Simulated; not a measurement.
## V3Se4: which magnetic order is lowest

Does V3Se4 prefer parallel or opposed moments?

Calculated with an electronic-structure code; PBEsol with U = 1.92 eV on V d; plane-wave spin-polarised DFT, collinear, default PAW files, self-consistent single point.

## (1) The structure

Symmetry: C2/m, No. 12, monoclinic system. The conventional cell has a = 13.247 Å, b = 3.463 Å, c = 6.204 Å, α = 90.00°, β = 116.19°, γ = 90.00°. Nearest to V lie 6 Se at 2.52 to 2.58 Å. V has 6 Se at 2.47 to 2.68 Å nearest. Se has 5 V at 2.58 to 2.68 Å nearest. Nearest to Se lie 4 V at 2.47 to 2.52 Å. Farther neighbours and most contacts between anions are not listed.

Structure file:

```cif
data_structure
_symmetry_space_group_name_H-M 'C2/m'
_symmetry_Int_Tables_number 12
_cell_length_a 13.2470
_cell_length_b 3.4630
_cell_length_c 6.2040
_cell_angle_alpha 90.000
_cell_angle_beta 116.190
_cell_angle_gamma 90.000
_cell_volume 255.39
loop_
_atom_site_label
_atom_site_type_symbol
_atom_site_symmetry_multiplicity
_atom_site_Wyckoff_symbol
_atom_site_fract_x
_atom_site_fract_y
_atom_site_fract_z
_atom_site_occupancy
V1 V 2 a 0.00000 0.00000 0.00000 1
V2 V 4 i 0.25580 0.00000 0.30700 1
Se1 Se 4 i 0.13860 0.50000 0.97510 1
Se2 Se 4 i 0.10900 0.00000 0.45030 1
```

## (2) Start 1: ferro +++

A self-consistent run from these starting moments shows which magnetic state they lead to.

All moments start parallel, the simplest order.

input.yaml reads:

```yaml
crystal:
  lattice:
    - [6.6235, -1.7315, 0.0]
    - [6.6235, 1.7315, 0.0]
    - [-2.7381307156, 0.0, 5.5670689042]
  atoms:
    - { symbol: V, position: [0.0, 0.0, 0.0], spin: 2.0 }
    - { symbol: V, position: [0.2558, 0.2558, 0.307], spin: 2.0 }
    - { symbol: V, position: [0.7442, 0.7442, 0.693], spin: 2.0 }
    - { symbol: Se, position: [0.6386, 0.6386, 0.9751] }
    - { symbol: Se, position: [0.3614, 0.3614, 0.0249] }
    - { symbol: Se, position: [0.109, 0.109, 0.4503] }
    - { symbol: Se, position: [0.891, 0.891, 0.5497] }
magnetization:
  spin_polarized: true
kpoints:
  mp_grid: { grid: [10, 10, 6] }
hamiltonian:
  xc: pbesol
  hubbard:
    sites: [{ species: V, l: d, u_eff: 1.92 }]
    projectors: ortho-atomic
scf:
  occupations: { method: fermi_dirac, width: 0.1 }
checkpoint:
  write: ground.run
  compress: false
  write_wavefunctions: false
  write_every: 100000
```

Started as:

```bash
$ dft run input.yaml --threads 4 --pin off --max-ram 8192MiB --backend cpu --events-out ev --progress --plain --runs-dir out
```

Numbers of over 12 decimals in the logs are rounded to 6 here.

Log:

```text
Engine: dft, aarch64-unknown-linux-gnu
Pseudopotentials: kind: paw
Pseudopotential: V, paw, valence charge 13, recommended cutoff 420 eV (normal), V.paw
Pseudopotential: Se, paw, valence charge 16, recommended cutoff 420 eV (normal), Se.paw
Functional definition: PBEsol
  exchange = pbesol_x
  correlation = pbesol_c
Crystal: 7 atoms, lattice volume = 127.693 Å³
Basis set: ecut = 420 eV, 2499 PW (Γ)
Bands: 66, of which v1, the nominal top of the filled ones, is band 52 counted from 1 (51 counted from 0)
Symmetry: 4 space group operations
Space group: C2/m (ITA 12), of the structure as read, at distance tolerance 5.0e-5 Å
Magnetic group: BNS 12.58 (UNI 65), of the structure as read, at distance tolerance 5.0e-5 Å
k-points: 172 of 600
Non-local potential: V, projectors of the file, l = 0: 3, l = 1: 2, l = 2: 3, l = 3: 1
Non-local potential: Se, projectors of the file, l = 0: 2, l = 1: 2, l = 2: 3, l = 3: 1
PAW form: soft (Blöchl's): semilocal exchange-correlation on the pseudo side does not see the compensation charge
PAW frozen core: V, regenerated for the run's functional, and the local potential with it (the file was generated under x = pbe(κ = 0.804, μ = 0.219515), c = pbe(β = 0.066725))
PAW frozen core: Se, regenerated for the run's functional, and the local potential with it (the file was generated under x = pbe(κ = 0.804, μ = 0.219515), c = pbe(β = 0.066725))
PAW one-centre angular grid: V, 590 points (default); XC on 64 Gauss nodes
PAW one-centre angular grid: Se, 590 points (default); XC on 64 Gauss nodes
Initial density: superposition of atomic densities (chi_scale 0.1, normalization cell, long waves kept (reshape's long-wave potential 0.05 eV rms))
Starting moments: Σ|m| = 6 μB on 3 of 7 sites
Initial wavefunctions: pseudopotential atomic-orbital guess
Functional: x = pbesol(κ = 0.804, μ = 0.123457), c = pbesol(β = 0.046)
SCF iter   1: F=—  HF=-30362.673094 eV  |F-HF|=—  |Δ(HF+E_count)|=         —  Δρ=1.29e-1 (↑1.29e-1 ↓7.90e-2)  dr2=1.01e2  dr2_m=1.08e0  M=6.730 μB ∫|m|=8.457 μB  β_m=1.00  ethr=3.10e-3  ⟨swp⟩=5.5  Hψ=76303  notcnv=0  defer=11
preconditioner: auto → Kerker (q_TF=auto, 2.632 Å⁻¹)  [metal: Δε(μ)=0.000 eV  Ē_g=7.244 eV  σ=0.100 eV  W_gap=0.00  n_scr=38 (ndim 8)  ℏωp=20.5 eV  f_vac=0.005  D(μ)=5.58/eV (n_scr^D=48)]
spin=Collinear: Kerker preconditioning applied to the charge; magnetization (m = ρ↑ − ρ↓) channel mixes plain (no charge-response kernel on spin).
SCF iter   2: F=—  HF=-30354.084462 eV  |F-HF|=—  |Δ(HF+E_count)|=    8.59e0  Δρ=3.35e-2 (↑3.35e-2 ↓1.98e-2)  dr2=7.91e0  dr2_m=1.70e-1  M=6.664 μB ∫|m|=8.130 μB  β_m=0.30  ethr=3.10e-3  ⟨swp⟩=3.0  Hψ=51511  notcnv=0  defer=656
SCF iter   3: F=—  HF=-30353.488634 eV  |F-HF|=—  |Δ(HF+E_count)|=   5.96e-1  Δρ=2.64e-2 (↑2.64e-2 ↓1.42e-2)  dr2=5.03e0  dr2_m=1.42e-1  M=6.734 μB ∫|m|=8.145 μB  β_m=0.30  ethr=3.10e-3  ⟨swp⟩=2.4  Hψ=28442  notcnv=0  defer=505
SCF iter   4: F=—  HF=-30353.074130 eV  |F-HF|=—  |Δ(HF+E_count)|=   4.15e-1  Δρ=1.81e-2 (↑1.81e-2 ↓9.90e-3)  dr2=2.10e0  dr2_m=5.75e-2  M=6.885 μB ∫|m|=8.215 μB  β_m=1.00  ethr=3.10e-3  ⟨swp⟩=2.0  Hψ=26147  notcnv=0  defer=505
SCF iter   5: F=—  HF=-30352.859842 eV  |F-HF|=—  |Δ(HF+E_count)|=   2.14e-1  Δρ=6.92e-3 (↑6.92e-3 ↓6.62e-3)  dr2=2.82e-1  dr2_m=9.19e-3  M=6.978 μB ∫|m|=8.264 μB  β_m=0.30  ethr=2.04e-3  ⟨swp⟩=3.0  Hψ=37162  notcnv=0  defer=507
SCF iter   6: F=—  HF=-30352.838255 eV  |F-HF|=—  |Δ(HF+E_count)|=   2.16e-2  Δρ=7.15e-3 (↑7.15e-3 ↓2.92e-3)  dr2=1.03e-1  dr2_m=2.22e-2  M=6.984 μB ∫|m|=8.310 μB  β_m=0.30  ethr=2.74e-4  ⟨swp⟩=2.3  Hψ=34234  notcnv=0  defer=504
SCF iter   7: F=—  HF=-30352.885593 eV  |F-HF|=—  |Δ(HF+E_count)|=   4.73e-2  Δρ=4.21e-3 (↑4.21e-3 ↓2.98e-3)  dr2=4.37e-2  dr2_m=6.79e-3  M=6.989 μB ∫|m|=8.327 μB  β_m=0.30  ethr=1.00e-4  ⟨swp⟩=2.0  Hψ=31051  notcnv=0  defer=503
SCF iter   8: F=—  HF=-30352.908565 eV  |F-HF|=—  |Δ(HF+E_count)|=   2.30e-2  Δρ=1.86e-3 (↑1.85e-3 ↓1.86e-3)  dr2=9.33e-3  dr2_m=2.66e-3  M=6.991 μB ∫|m|=8.291 μB  β_m=1.00  ethr=4.25e-5  ⟨swp⟩=2.1  Hψ=32561  notcnv=0  defer=504
SCF iter   9: F=—  HF=-30352.928086 eV  |F-HF|=—  |Δ(HF+E_count)|=   1.95e-2  Δρ=1.25e-3 (↑1.25e-3 ↓8.05e-4)  dr2=3.05e-3  dr2_m=4.98e-4  M=6.993 μB ∫|m|=8.281 μB  β_m=0.30  ethr=9.06e-6  ⟨swp⟩=2.1  Hψ=30383  notcnv=0  defer=504
SCF iter  10: F=—  HF=-30352.941803 eV  |F-HF|=—  |Δ(HF+E_count)|=   1.37e-2  Δρ=1.63e-3 (↑1.63e-3 ↓8.57e-4)  dr2=7.48e-3  dr2_m=9.81e-4  M=6.994 μB ∫|m|=8.284 μB  β_m=0.30  ethr=2.97e-6  ⟨swp⟩=2.0  Hψ=42928  notcnv=0  defer=504
[...]
spin-set hold released at iteration 13 (site moments contracting): the magnetisation degrees of freedom join the quasi-Newton model from the next iteration; the mixer history was flushed
[...]
SCF iter  15: F=—  HF=-30352.961277 eV  |F-HF|=—  |Δ(HF+E_count)|=   3.66e-3  Δρ=5.00e-4 (↑5.00e-4 ↓1.28e-4)  dr2=1.20e-4  dr2_m=1.02e-4  M=6.995 μB ∫|m|=8.197 μB  β_m=0.82  ethr=6.76e-8  ⟨swp⟩=2.2  Hψ=40815  notcnv=0  defer=503
SCF iter  16: F=—  HF=-30352.961808 eV  |F-HF|=—  |Δ(HF+E_count)|=   5.31e-4  Δρ=3.44e-4 (↑3.44e-4 ↓8.70e-5)  dr2=2.43e-4  dr2_m=2.65e-5  M=6.995 μB ∫|m|=8.178 μB  β_m=0.70  ethr=6.76e-8  ⟨swp⟩=2.1  Hψ=40805  notcnv=0  defer=503
SCF iter  17: F=—  HF=-30352.961797 eV  |F-HF|=—  |Δ(HF+E_count)|=   1.12e-5  Δρ=1.89e-4 (↑1.89e-4 ↓3.64e-5)  dr2=7.12e-5  dr2_m=8.83e-6  M=6.995 μB ∫|m|=8.176 μB  β_m=0.74  ethr=6.76e-8  ⟨swp⟩=2.0  Hψ=39717  notcnv=0  defer=503
SCF iter  18: F=—  HF=-30352.961808 eV  |F-HF|=—  |Δ(HF+E_count)|=   1.17e-5  Δρ=1.10e-4 (↑1.10e-4 ↓1.96e-5)  dr2=1.89e-5  dr2_m=2.91e-6  M=6.995 μB ∫|m|=8.174 μB  β_m=0.75  ethr=6.76e-8  ⟨swp⟩=1.5  Hψ=23698  notcnv=0  defer=503
SCF iter  19: F=—  HF=-30352.961815 eV  |F-HF|=—  |Δ(HF+E_count)|=   6.42e-6  Δρ=4.55e-5 (↑4.55e-5 ↓6.47e-6)  dr2=1.20e-6  dr2_m=5.97e-7  M=6.995 μB ∫|m|=8.174 μB  β_m=0.88  ethr=1.83e-8  ⟨swp⟩=2.2  Hψ=32183  notcnv=0  defer=503
SCF iter  20: F=—  HF=-30352.961818 eV  |F-HF|=—  |Δ(HF+E_count)|=   3.76e-6  Δρ=1.80e-5 (↑1.80e-5 ↓4.90e-6)  dr2=3.02e-7  dr2_m=8.96e-8  M=6.995 μB ∫|m|=8.174 μB  β_m=0.89  ethr=1.17e-9  ⟨swp⟩=2.0  Hψ=40258  notcnv=0  defer=503
SCF iter  21: F=—  HF=-30352.961819 eV  |F-HF|=—  |Δ(HF+E_count)|=   4.52e-7  Δρ=6.50e-6 (↑6.50e-6 ↓1.99e-6)  dr2=5.18e-8  dr2_m=1.07e-8  M=6.995 μB ∫|m|=8.174 μB  β_m=0.85  ethr=9.71e-11  ⟨swp⟩=2.0  Hψ=68003  notcnv=0
iter 22 met the thresholds in force, and the SCF goes on: an eigenvalue changes by 0.93 meV, over its tolerance of 0.50 meV (output.eigenvalues, Limitations)
SCF iter  22: F=-30352.961819 eV  HF=-30352.961819 eV  |F-HF|=2.43e-8  |Δ(HF+E_count)|=   1.11e-8  Δρ=3.49e-6 (↑3.49e-6 ↓1.11e-6)  dr2=3.29e-8  dr2_m=3.19e-9  M=6.995 μB ∫|m|=8.174 μB  β_m=0.92  ethr=5.03e-11  ⟨swp⟩=3.0  Hψ=48390  notcnv=0
SCF iter  23: F=-30352.961819 eV  HF=-30352.961819 eV  |F-HF|=1.47e-8  |Δ(HF+E_count)|=   1.93e-9  Δρ=2.31e-6 (↑2.31e-6 ↓3.61e-7)  dr2=1.57e-8  dr2_m=1.34e-9  M=6.995 μB ∫|m|=8.174 μB  ethr=3.19e-11  ⟨swp⟩=1.5  Hψ=62958  notcnv=0
SCF 1 converged in 23 iterations: F = -30352.961819 eV  dr2 = 1.57e-8
  greatest PAW one-centre occupation: 1.000 electrons in one spin orbital (limit 2), on the Se atom at site 6 (counted from 0), in its partial waves of l = 2
SCF converged after 23 iterations
an eigenvalue changed by more than its tolerance at an iteration that met the thresholds in force, so the SCF went on 1 time: the last check found none over its tolerance
Magnetization: 6.9950 μB (54.9975 up, 48.0025 down)
Absolute magnetization: 8.1330 μB (∫|ρ↑−ρ↓|, with the PAW one-centre terms)
Spin contamination: 0.2471 ħ² per cell (⟨S²⟩ above its minimum at these occupations)
Per-site moments (μB) at R_I (Å): [(2.182546, 1.037731), (2.012617, 1.018176), (2.012617, 1.018176), (-0.109265, 1.063205), (-0.109265, 1.063205), (-0.124592, 1.018176), (-0.124592, 1.018176)]
Free energy (F): -30352.961819 eV
Harris-Foulkes:  -30352.961819 eV  (|F-HF|=1.47e-8)
Internal energy: -30352.886970 eV  (E = F + TS)
E sigma→0 (E₀):  -30352.924395 eV
Entropy (-TS):   -0.074849 eV (-10.693 meV/atom)
Fermi energy:    12.507637 eV
--- Per-component energies (eV) ---
  E_band       = -1903.160017
  E_kinetic    = 1488.895481
  E_local      = -12201.042654  (includes V_loc(G=0)·N_el)
  E_nonlocal   = -2492.325736
  E_hartree    = 5961.449065
  E_xc         = -803.687336
  E_vxc        = -889.461522  (∫ρ·V_xc dr)
  E_hubbard    = 4.087933  (on-site DFT+U / exact-exchange correction)
  E_vhub       = -2.839257  (the Hubbard potential's part of the band-sum identity)
  E_paw        = -10737.295411  (= ΣΔE_a)
  E_vpaw       = 270.716938  (= ΣTr[D̂ρ^β])
  E_aug_tail   = -0.001632  (compensation charges beyond the density's cutoff)
  E_ewald      = -11577.449520
  E_core_change = 4.482839  (= ΣΔE_core)
  E_smearing   = -0.074849  (= −TS)
  E_closure    = 0.000000  (closes the sum)
  Σ components = -30352.961819   (vs F -30352.961819, Δ=0.00e0)
Occupation matrices written to <dir>
```

Elapsed: 97 s, on 4 threads of Arm Neoverse V2, shared host; peak memory 2.4 GiB.

Site moment by atom:

| atom | site moment (μB) |
| --- | --- |
| V1 | 2.18 |
| V2 | 2.01 |
| V3 | 2.01 |
| Se4 | -0.11 |
| Se5 | -0.11 |
| Se6 | -0.12 |
| Se7 | -0.12 |

The run ends ferromagnetic, with moments up to 2.18 μB.

## (3) Start 2: ferri ++−

Opposed moments come next; the k mesh has the same density, so that energies compare.

The shells start from the occupation matrices of the lowest run so far, in the hope that the orders share one orbital state.

input.yaml reads:

```yaml
crystal:
  lattice:
    - [6.6235, -1.7315, 0.0]
    - [6.6235, 1.7315, 0.0]
    - [-2.7381307156, 0.0, 5.5670689042]
  atoms:
    - { symbol: V, position: [0.0, 0.0, 0.0], spin: 2.0 }
    - { symbol: V, position: [0.2558, 0.2558, 0.307], spin: 2.0 }
    - { symbol: V, position: [0.7442, 0.7442, 0.693], spin: -2.0 }
    - { symbol: Se, position: [0.6386, 0.6386, 0.9751] }
    - { symbol: Se, position: [0.3614, 0.3614, 0.0249] }
    - { symbol: Se, position: [0.109, 0.109, 0.4503] }
    - { symbol: Se, position: [0.891, 0.891, 0.5497] }
magnetization:
  spin_polarized: true
kpoints:
  mp_grid: { grid: [10, 10, 6] }
hamiltonian:
  xc: pbesol
  hubbard:
    occupation_matrices:
      a0_more:
        matrix:
          - [0.4069, 0.0927, 0.0, -0.0585, 0.0]
          - [0.0927, 0.7402, 0.0, 0.1331, 0.0]
          - [0.0, 0.0, 0.9316, 0.0, -0.0758]
          - [-0.0585, 0.1331, 0.0, 0.8069, 0.0]
          - [0.0, 0.0, -0.0758, 0.0, 0.3637]
      a0_less:
        matrix:
          - [0.1975, -0.0263, 0.0, -0.0018, 0.0]
          - [-0.0263, 0.0671, 0.0, -0.0164, 0.0]
          - [0.0, 0.0, 0.0476, 0.0, 0.0118]
          - [-0.0018, -0.0164, 0.0, 0.0675, 0.0]
          - [0.0, 0.0, 0.0118, 0.0, 0.2069]
      a1_more:
        matrix:
          - [0.9002, -0.0006, 0.0, 0.1292, 0.0]
          - [-0.0006, 0.4851, 0.0, -0.1165, 0.0]
          - [0.0, 0.0, 0.4371, 0.0, 0.1401]
          - [0.1292, -0.1165, 0.0, 0.5913, 0.0]
          - [0.0, 0.0, 0.1401, 0.0, 0.7318]
      a1_less:
        matrix:
          - [0.0671, -0.0215, 0.0, -0.025, 0.0]
          - [-0.0215, 0.1555, 0.0, 0.0644, 0.0]
          - [0.0, 0.0, 0.1998, 0.0, -0.0693]
          - [-0.025, 0.0644, 0.0, 0.141, 0.0]
          - [0.0, 0.0, -0.0693, 0.0, 0.1102]
      a2_more:
        matrix:
          - [0.9002, -0.0006, 0.0, 0.1292, 0.0]
          - [-0.0006, 0.4851, 0.0, -0.1165, 0.0]
          - [0.0, 0.0, 0.4371, 0.0, 0.1401]
          - [0.1292, -0.1165, 0.0, 0.5913, 0.0]
          - [0.0, 0.0, 0.1401, 0.0, 0.7318]
      a2_less:
        matrix:
          - [0.0671, -0.0215, 0.0, -0.025, 0.0]
          - [-0.0215, 0.1555, 0.0, 0.0644, 0.0]
          - [0.0, 0.0, 0.1998, 0.0, -0.0693]
          - [-0.025, 0.0644, 0.0, 0.141, 0.0]
          - [0.0, 0.0, -0.0693, 0.0, 0.1102]
    sites:
      - { site: 0, l: d, u_eff: 1.92, starting_ns: [{ spin: up, occupation_matrix: a0_more }, { spin: down, occupation_matrix: a0_less }] }
      - { site: 1, l: d, u_eff: 1.92, starting_ns: [{ spin: up, occupation_matrix: a1_more }, { spin: down, occupation_matrix: a1_less }] }
      - { site: 2, l: d, u_eff: 1.92, starting_ns: [{ spin: up, occupation_matrix: a2_less }, { spin: down, occupation_matrix: a2_more }] }
    projectors: ortho-atomic
scf:
  occupations: { method: fermi_dirac, width: 0.1 }
  lower_state_search: "off"
checkpoint:
  write: ground.run
  compress: false
  write_wavefunctions: false
  write_every: 100000
```

Log:

```text
[...]
Crystal: 7 atoms, lattice volume = 127.693 Å³
Basis set: ecut = 420 eV, 2499 PW (Γ)
Bands: 66, of which v1, the nominal top of the filled ones, is band 52 counted from 1 (51 counted from 0)
Symmetry: 2 space group operations
[...]
k-points: 172 of 600 (time reversal used)
[...]
Starting moments: Σ|m| = 6 μB on 3 of 7 sites
[...]
SCF iter   1: F=—  HF=-30363.910684 eV  |F-HF|=—  |Δ(HF+E_count)|=         —  Δρ=1.18e-1 (↑1.18e-1 ↓9.96e-2)  dr2=1.03e2  dr2_m=1.21e0  M=2.511 μB ∫|m|=8.159 μB  β_m=1.00  ethr=3.10e-3  ⟨swp⟩=5.5  Hψ=75843  notcnv=0  defer=79
[...]
SCF iter  24: F=-30352.980933 eV  HF=-30352.980933 eV  |F-HF|=4.35e-8  |Δ(HF+E_count)|=   6.36e-8  Δρ=4.53e-6 (↑4.53e-6 ↓2.35e-6)  dr2=5.30e-8  dr2_m=6.96e-9  M=2.152 μB ∫|m|=6.832 μB  ethr=9.71e-11  ⟨swp⟩=1.0  Hψ=59471  notcnv=0
SCF 1 converged in 24 iterations: F = -30352.980933 eV  dr2 = 5.30e-8
[...]
SCF converged after 24 iterations
Magnetization: 2.1517 μB (52.5759 up, 50.4241 down)
Absolute magnetization: 6.8255 μB (∫|ρ↑−ρ↓|, with the PAW one-centre terms)
[...]
Per-site moments (μB) at R_I (Å): [(1.997584, 1.037731), (1.675931, 1.018176), (-1.737158, 1.018176), (-0.072046, 1.063205), (-0.023720, 1.063205), (0.00253287, 1.018176), (-0.060931, 1.018176)]
Free energy (F): -30352.980933 eV
[...]
Internal energy: -30352.881466 eV  (E = F + TS)
E sigma→0 (E₀):  -30352.931200 eV
Entropy (-TS):   -0.099467 eV (-14.210 meV/atom)
Fermi energy:    12.163368 eV
[...]
--- Specified on-site occupations, and those of the state reported ---
  electrons in the specified blocks: 11.4741 specified, 11.5204 found
  site 2 (l=d) ↓: largest change of an orbital's occupation 0.3720; electrons 3.1455 specified, 2.9803 found; spectral distance 0.1659
  site 1 (l=d) ↑: largest change of an orbital's occupation 0.3512; electrons 3.1455 specified, 2.9364 found; spectral distance 0.2289
[...]
Occupation matrices written to <dir>
```

Wall time 2.5 min (4 threads); peak memory 2.4 GiB.

Site moment by atom:

```csv
atom,site moment (μB)
V1,2.00
V2,1.68
V3,-1.74
Se4,-0.07
Se5,-0.02
Se6,0.00
Se7,-0.06
```

The program warns that the typed orbital occupations were not kept in this run.

The run ends ferrimagnetic, with moments up to 2.00 μB, 2.73 meV an atom below the first run in free energy.

(Part 1 of 3 ends here.)

[Logs and program files are shortened in this print: banners, set-up blocks, solver, clock and traceback lines can be left out without a mark of their own.]

[Logs are printed without paths, hosts, clocks, repeated set-up lines and the standing remarks that a program may print on its own settings, such as how far it seeks lower states.]

[Hosts, paths, dates, database ids (printed as entryN), source tags and the programs' standing remarks are cut or masked in the printed files.]

[Where a cell is said to come from a database of computed structures, the database is the Materials Project.]
